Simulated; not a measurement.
# The self-interstitial Mg_i (4-fold void) in MgH2 (P4_2/mnm) at charge +1, part 3 of 3

How does the lattice of MgH2 (P4_2/mnm) respond to Mg_i (4-fold void) at charge +1, and which states lie at the filling edge? The model is a cell of 96 host atoms with 1 Mg put in.

Plane-wave PAW DFT, PBE and PBEsol; relaxation and single points of a defect supercell at fixed charge in a uniform background.

So far. Step 4 (Single point, PBEsol): The atoms' spheres hold 0.17 of the 1 μB, none over 0.01 μB.

**5. A variation**

Level of this step: plane-wave PAW DFT, PBE; relaxation of a defect supercell at fixed charge, one choice changed.

The first relaxation is repeated from another random start, with a change in its input.

qp1_M1.try2/input.yaml reads:

```yaml
crystal:
  lattice:
    - [0.0, 9.03249264, 6.02609445]
    - [9.03249264, 0.0, 6.02609445]
    - [9.03249264, 9.03249264, 0.0]
  atoms:
    - { symbol: Mg, position: [0.125, 0.125, 0.125] }
    - { symbol: Mg, position: [0.375, 0.375, 0.375] }
[... 23 atom lines left out ...]
    - { symbol: Mg, position: [0.375, 0.875, 0.375] }
[... 13 atom lines left out ...]
    - { symbol: Mg, position: [0.25, 0.75, 0.75] }
[... 1 atom line left out ...]
    - { symbol: H, position: [0.25, 0.75, 0.59782828] }
    - { symbol: H, position: [0.22282828, 0.52717172, 0.875] }
    - { symbol: H, position: [0.47282828, 0.77717172, 0.625] }
[... 8 atom lines left out ...]
    - { symbol: H, position: [0.5, 0.0, 0.34782828] }
[... 28 atom lines left out ...]
    - { symbol: H, position: [0.75, 0.75, 0.40217172] }
    - { symbol: H, position: [0.52717172, 0.72282828, 0.375] }
[... 1 atom line left out ...]
    - { symbol: Mg, position: [0.625, 0.625, 0.625] }
[... 1 atom line left out ...]
    - { symbol: Mg, position: [0.5, 0.5, 0.5] }
[... 5 atom lines left out ...]
    - { symbol: H, position: [0.5, 0.5, 0.65217172] }
[... 3 atom lines left out ...]
    - { symbol: Mg, position: [0.4375, 0.6875, 0.5625] }
  host:
    repeats: [2, 2, 2]
    atoms:
      - { symbol: Mg, position: [0.25, 0.25, 0.25] }
      - { symbol: Mg, position: [0.75, 0.75, 0.75] }
      # ... 10 more atoms of the perfect host
total_charge: 1
basis:
  ecutwfc: 420
  xc_grid: 2
hamiltonian:
  xc: pbe
kpoints:
  mp_grid: { grid: [1, 1, 1] }
magnetization:
  spin_polarized: true
  initial_magnetization: 1
  spin_locking: { lock_magnetization: hard }
scf:
  occupations: { method: fixed }
  max_iter: 60
output:
  forces: true
  charged_corrections:
    epsilon: [3.95, 3.95, 4.0]
    static_epsilon: [11.34, 11.34, 8.61]
    defect_position: [0.4375, 0.6875, 0.5625]
relax:
  f_tol: 0.02
  max_steps: 40
  random_displacement: { amplitude: 0.05, seed: 330 }
  constraints:
    - { sites: [0, 1, 2, 3, 4, 5, 7, 8, 9, 10, 11, 12, 14, 16, 17, 18, 20, 22, 24, 27, 28, 29, 30, 31, 32, 34, 35, 37, 38, 44, 49, 50, 51, 53, 55, 57, 58, 59, 60, 61, 63, 64, 65, 66, 67, 69, 72, 74, 79, 80, 85, 87, 90, 93, 94, 95], fix: xyz }
```

Run with:

```console
$ dft run input.yaml --threads 4 --pin off --max-ram 6594MiB --backend cpu --events-out ev --progress --plain --runs-dir out
```

Numbers of over 12 decimals in the logs are rounded to 6 here.

The log of the run:

```text
[...]
Crystal: 97 atoms, lattice volume = 983.289 Å³
Basis set: ecut = 420 eV, 19225 PW (Γ), exchange–correlation on 150×150×180 points (8 copies of the dense FFT grid, shifted against one another)
Bands: 294, of which v1, the nominal top of the filled ones, is band 197 counted from 1 (196 counted from 0)
Symmetry: 1 space group operations
k-points: 1
[...]
Starting moments: Σ|m| = 1 μB on 97 of 97 sites
[...]
SCF iter   1: F=—  HF=-64536.837275 eV  |F-HF|=—  |Δ(HF+E_count)|=         —  Δρ=4.08e-2 (↑4.03e-2 ↓4.08e-2)  dr2=5.82e1  dr2_m=1.87e-2  M=1.000 μB ∫|m|=1.017 μB  β_m=0.30  ethr=3.10e-3  ⟨swp⟩=6.0  Hψ=1643  notcnv=0  defer=184
[...]
SCF iter   8: F=-64517.677150 eV  HF=-64517.677150 eV  |F-HF|=1.85e-7  |Δ(HF+E_count)|=   1.33e-5  Δρ=4.61e-6 (↑4.61e-6 ↓2.33e-6)  dr2=8.82e-7  dr2_m=3.51e-8  M=1.000 μB ∫|m|=1.152 μB  ethr=2.54e-9  ⟨swp⟩=4.5  Hψ=1449  notcnv=0
SCF 1 converged in 8 iterations: F = -64517.677150 eV  dr2 = 8.82e-7
[...]
relax step   1: F+E_penalty+E_count = -64517.67714953 eV  Δ(F+E_penalty+E_count) = +0.000e0 eV  max|allowed force component| = 3.850e0 eV/Å  Δτ_max = 0.0000 Å  (8 SCF iters, dr2 threshold 1.00e-5 eV, accepted)
[...]
relax step   2: F+E_penalty+E_count = -64519.89856782 eV  Δ(F+E_penalty+E_count) = -2.221e0 eV  max|allowed force component| = 1.570e0 eV/Å  Δτ_max = 0.1961 Å  (5 SCF iters, dr2 threshold 1.00e-4 eV, accepted)
[...]
atom  43  H     -0.00097710     0.00430660    -0.00230277
  atom  44  H      0.00020587    -0.00180002    -0.00013080
  [... 38 atoms left out ...]
  atom  83  H     -0.00202832     0.00347785     0.00094116
  [... 1 atom left out ...]
  atom  85  Mg     0.00109130    -0.00364762     0.00219095
  [... 1 atom left out ...]
  atom  87  Mg     0.00492857    -0.00067079     0.00335312
  [... 5 atoms left out ...]
  atom  93  H     -0.00001086    -0.00153597    -0.00153747
  [... 3 atoms left out ...]
  atom  97  Mg     0.00101608    -0.00182167     0.00104805
  max |Σ_I F_I| component: 1.10e-4 eV/Å
[...]
E_corr1          = +0.186768  (monopole, in the medium of both constants, with the held ions' static answer)
[...]
--- Band table (eV) ---
[...]
--- Relaxed structure (8 steps of the walk, 8 accepted, 0 SCFs on fresh bases) ---
  F+E_penalty+E_count = -64520.97991345 eV   max|allowed force component| = 5.437e-3 eV/Å
  atoms:
    - { symbol: Mg, position: [0.125, 0.125, 0.125] }
    - { symbol: Mg, position: [0.375, 0.375, 0.375000] }
    [... 23 atoms left out ...]
    - { symbol: Mg, position: [0.370201, 0.891831, 0.355602] }
    [... 13 atoms left out ...]
    - { symbol: Mg, position: [0.218678, 0.780672, 0.769267] }
    [... 1 atom left out ...]
    - { symbol: H, position: [0.234710, 0.767637, 0.597199] }
    - { symbol: H, position: [0.241036, 0.543576, 0.845221] }
    - { symbol: H, position: [0.459750, 0.760564, 0.628464] }
    [... 38 atoms left out ...]
    - { symbol: H, position: [0.510511, 0.709761, 0.401205] }
    [... 1 atom left out ...]
    - { symbol: Mg, position: [0.641813, 0.620202, 0.632354] }
    [... 1 atom left out ...]
    - { symbol: Mg, position: [0.530759, 0.468581, 0.481366] }
    [... 5 atoms left out ...]
    - { symbol: H, position: [0.517701, 0.484723, 0.650369] }
    [... 3 atoms left out ...]
    - { symbol: Mg, position: [0.377985, 0.627942, 0.622005] }
[key lines of the parts left out:]
SCF converged after 7 iterations
Magnetization: 1.0000 μB (197.0000 up, 196.0000 down)
Free energy (F): -64520.979913 eV
Fermi energy:    5.659467 (↑ 5.659467, ↓ 1.908391) eV
```

It took 1.7 min on 4 threads of Arm Neoverse V2, shared host; peak memory 1.8 GiB.

The run converged with other settings, drawn as a test and not checked for convergence; the results below rest on the first set.

What was changed: neighbours alone relax (within 4.5 A).

Its energy stands 0.199 eV above that of the sound run.

From the caveats of place-levels on the PBE run of this state at a 2×2×2 shifted mesh, each cut to its opening words:

- charge +1 (1 μB): how wide its charge is, is not read beside other atoms or cores, and a band state would take no correction
- charge +1 (1 μB): its moments are held at its close (magnetization.spin_locking), by a field of 0.018 eV a Bohr magneton, and its energy and levels are of the state that this [...]

**6. Outcome**

| Quantity | Value |
| --- | --- |
| charge | +1 |
| total moment | 1.00 μB, locked in the input |
| energy gained in the first finished relaxation of this state as set up | 3.94 eV, from the start as set up |
| largest displacement from the places given at the start (PBE) | 0.74 Å |
| neighbours of Mg97 (PBE) | H 1.85, H 1.85, H 1.98, H 1.98, H 1.98, H 1.98 Å |
| states at the filling edge | highest filled above lowest empty |

In words: At charge +1 the cell relaxes by 3.94 eV from its start (a figure that depends in part on that start) in its first finished relaxation; after the last one (PBE) atoms stand up to 0.74 Å from the places given at the start. place-levels (PBE) holds charge +1 at 1 μB, and puts (+2/+1) at 3.34 eV and (+1/0) at 3.67 eV above the valence top, with a gap of 3.72 eV. The energy fell by 3.941 eV from the randomly displaced start; against the sites as typed, Mg97 ends farthest off, by 0.74 Å, once the mean shift is taken out. Mg97 ends 0.74 Å from where it was put, so the defect's name tells the start alone. Under PBE at a 2×2×2 shifted mesh, the highest filled level lies above the lowest empty one, over k-points or spin channels, under a smearing of 0.01 eV. Under PBE the spin or a carrier reads as spread out; as far as it is, those hyperfine couplings shrink as the cell grows and aren't those of a centre alone. Keep in mind: PBE makes the gap too small and tends to spread out bound carriers.

[Logs are printed without paths, hosts, clocks, repeated set-up lines and the standing remarks that a program may print on its own settings, such as how far it seeks lower states.]

[Hosts, paths, dates, database ids (printed as entryN), source tags and the programs' standing remarks are cut or masked in the printed files.]

[A defect's name tells the site on which it was built; relaxed atoms can leave that site.]

[For some hosts the program warned that the k-mesh of the response run may be too coarse for force constants and the static dielectric constant; such warnings are not shown here.]
